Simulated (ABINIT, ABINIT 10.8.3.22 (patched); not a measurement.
# A GW run on KZnF3 (Pm-3m) in ABINIT, with inputs changed

A base run on KZnF3 (Pm-3m), then changed inputs.

Program: ABINIT 10.8.3.22 (patched build). Level of theory: PBE and many-body steps on it, plane waves. Results are calculated unless marked as measured.

Most raw output is cut from this account.

### 1. Starting point

It takes space group Pm-3m (No. 221, cubic). The conventional cell has a = 4.050 Å, b = 4.050 Å, c = 4.050 Å, α = 90.00°, β = 90.00°, γ = 90.00°. Nearest to K lie 12 F at 2.86 Å. Zn has 6 F at 2.03 Å nearest. Nearest to F lie 2 Zn at 2.03 Å and 4 K at 2.86 Å. Farther neighbours and most contacts between anions are not listed.

The cell and positions come from the Crystallography Open Database and are kept as given unless a step says otherwise.

### 2. Screening, 2×2×2 mesh, 75 bands, screening to 122.5 eV

This step: ABINIT 10.8.3.22 (patched build); RPA screening on PBE, plane waves, norm-conserving pseudopotentials.

The RPA dielectric matrix is built and inverted for each q.

The input, run.abi:

```
acell 3*1.0 Angstrom
rprim 
  4.050000000000 0.000000000000 0.000000000000
  0.000000000000 4.050000000000 0.000000000000
  0.000000000000 0.000000000000 4.050000000000
ntypat 3
znucl 19 30 9
natom 5
typat 1 2 3 3 3
xred 
  0.000000000000 0.000000000000 0.000000000000
  0.500000000000 0.500000000000 0.500000000000
  0.500000000000 0.500000000000 0.000000000000
  0.000000000000 0.500000000000 0.500000000000
  0.500000000000 0.000000000000 0.500000000000
pp_dirpath "pseudos"
pseudos "K.upf, Zn.upf, F.upf"
ecut 38
ngkpt 2 2 2
nshiftk 1
shiftk 0 0 0
kptopt 1
chksymbreak 0
istwfk *1
occopt 1
irdwfk 1
optdriver 3
nband 75
ecuteps 4.5
inclvkb 2
awtr 1
symchi 1
indata_prefix "in"
outdata_prefix "out"
tmpdata_prefix "tmp"
```

Launch:

```
$ abinit run.abi > log
```

The job ended after 28 s (1 MPI rank of Arm Neoverse V1, shared host; peak memory 0.25 GiB).

Numbers from this step:

| Quantity | Value |
| --- | --- |
| ε∞ with local fields, on this mesh, along the program's q direction | 2.309 |
| the same without local fields | 2.442 |
| plasma frequency | 32.22 eV |
| plane waves in the screening matrix | 203 |

Local fields lower ε∞ by 5 %. On a Γ-centred mesh this coarse the value itself is usually too large, while a short band sum pulls it down.

### 3. Base

The self-energy is evaluated for the states that the input lists, and the levels follow from it, in one-shot runs by the linearised quasiparticle equation.

This step: G0W0 on PBE, plane waves, norm-conserving pseudopotentials.

Edit run.abi of step 2 so:

```diff
@@ -26,8 +26,17 @@
 irdwfk 1
-optdriver 3
+optdriver 4
 nband 75
+gwcalctyp 0
+ecutsigx 38
+symsigma 1
+nkptgw 2
+kptgw 
+  0.5000000000 0.5000000000 0.5000000000
+  0.0000000000 0.0000000000 0.0000000000
+bdgw 
+  24 28
+  23 28
 ecuteps 4.5
-inclvkb 2
-awtr 1
-symchi 1
+irdscr 1
+ppmodel 1
 indata_prefix "in"
```

Launch:

```
$ abinit run.abi > log
```

Wall time 12 s (1 MPI rank); peak memory 0.29 GiB.

Numbers from this step:

| Property | Result |
| --- | --- |
| G0W0 gap on the points computed | 7.304 eV |
| starting gap on the mesh | 3.991 eV |
| k of the valence top | 0.5, 0.5, 0.5 |
| k of the conduction bottom | 0, 0, 0 |
| Z at the valence top | 0.824 |
| Z at the conduction bottom | 0.878 |
| least direct G0W0 gap on the computed points | 9.027 eV |

The gap on the mesh goes from 3.99 eV to 7.30 eV, a correction of +3.31 eV.

### 4. Coulomb singularity

Edit run.abi of step 3 so:

```diff
@@ -41,2 +41,3 @@
 ppmodel 1
+gw_icutcoul 0
 indata_prefix "in"
```

Launch:

```
$ abinit run.abi > log
```

It took 11 s on 1 MPI rank; peak memory 0.29 GiB.

This step gave:

```yaml
g0w0_gap_on_the_points_computed: 7.579 eV
starting_gap_on_the_mesh: 3.991 eV
k_of_the_valence_top: 0.5, 0.5, 0.5
k_of_the_conduction_bottom: 0, 0, 0
z_at_the_valence_top: 0.828
z_at_the_conduction_bottom: 0.876
least_direct_g0w0_gap_on_the_computed_points: 9.254 eV
```

Against G0W0 in ABINIT (2×2×2 mesh, 75 bands, screening to 122.5 eV, Godby-Needs plasmon pole), the gap moves by +0.275 eV.

### 5. Side by side

Times are wall times on 1 MPI rank of Arm Neoverse V1, shared host, good to a factor of about two. A run's time includes the screening step that it read.

```csv
run,mesh,bands,screening cutoff (eV),DFT gap (eV),gap on the mesh (eV),direct (eV),ε∞ used,time
base,2×2×2,75,122.5,3.991,7.304,9.027,2.31,39 s
Coulomb singularity,2×2×2,75,122.5,3.991,7.579,9.254,2.31,39 s
```

### 6. Outcome

| Property | Result |
| --- | --- |
| base | 7.304 eV |
| Coulomb singularity | 7.579 eV |
| known limits | not at the basis limit; d shell near the gap, gap tends to lie low; coarse k mesh |

**Reading.** Coulomb singularity: +0.275 eV against base (keys changed: gw_icutcoul). Bands and cutoff are finite, so the gap is not at the basis limit. The miss can reach some tenths of an eV and take either sign; the mesh is an error of its own. In the G0W0 runs levels were corrected at 2 k points alone, so a gap called «on the mesh» is the least over those, and an edge elsewhere would be missed. The 2×2×2 mesh is coarse for this cell, which bears on the long-range parts of exchange and screening. This is the ideal cubic cell; many perovskites, halides above all, are cubic only on average, and local tilts or off-centring can widen the gap. A d shell, filled or nearly so, lies near the gap. One-shot GW converges very slowly in bands there, not always from below, and on a semilocal start the gap tends to come out low; starts rich in exact exchange can overshoot instead.

[Paths, hosts, dates, memory and timing lines, banners, echoed tables and standing remarks are left out of the program output.]

[Logs are printed without paths, hosts, clocks, repeated set-up lines and the standing remarks that a program may print on its own settings, such as how far it seeks lower states.]

[Runs of the session that timed out or met a known fault of the program may be left out.]

[Hosts, paths, dates, database ids (printed as entryN), source tags and the programs' standing remarks are cut or masked in the printed files.]

[G0W0 gaps are taken among the corrected bands and points alone; a level outside them can change the order at an edge.]

[Where the unnamed code stands beside ABINIT at settings called matched, ABINIT's density can come from a denser mesh and the files from another edition; pairs whose starting gaps differed by over 0.03 eV were left out, so agreement reads better than it is.]
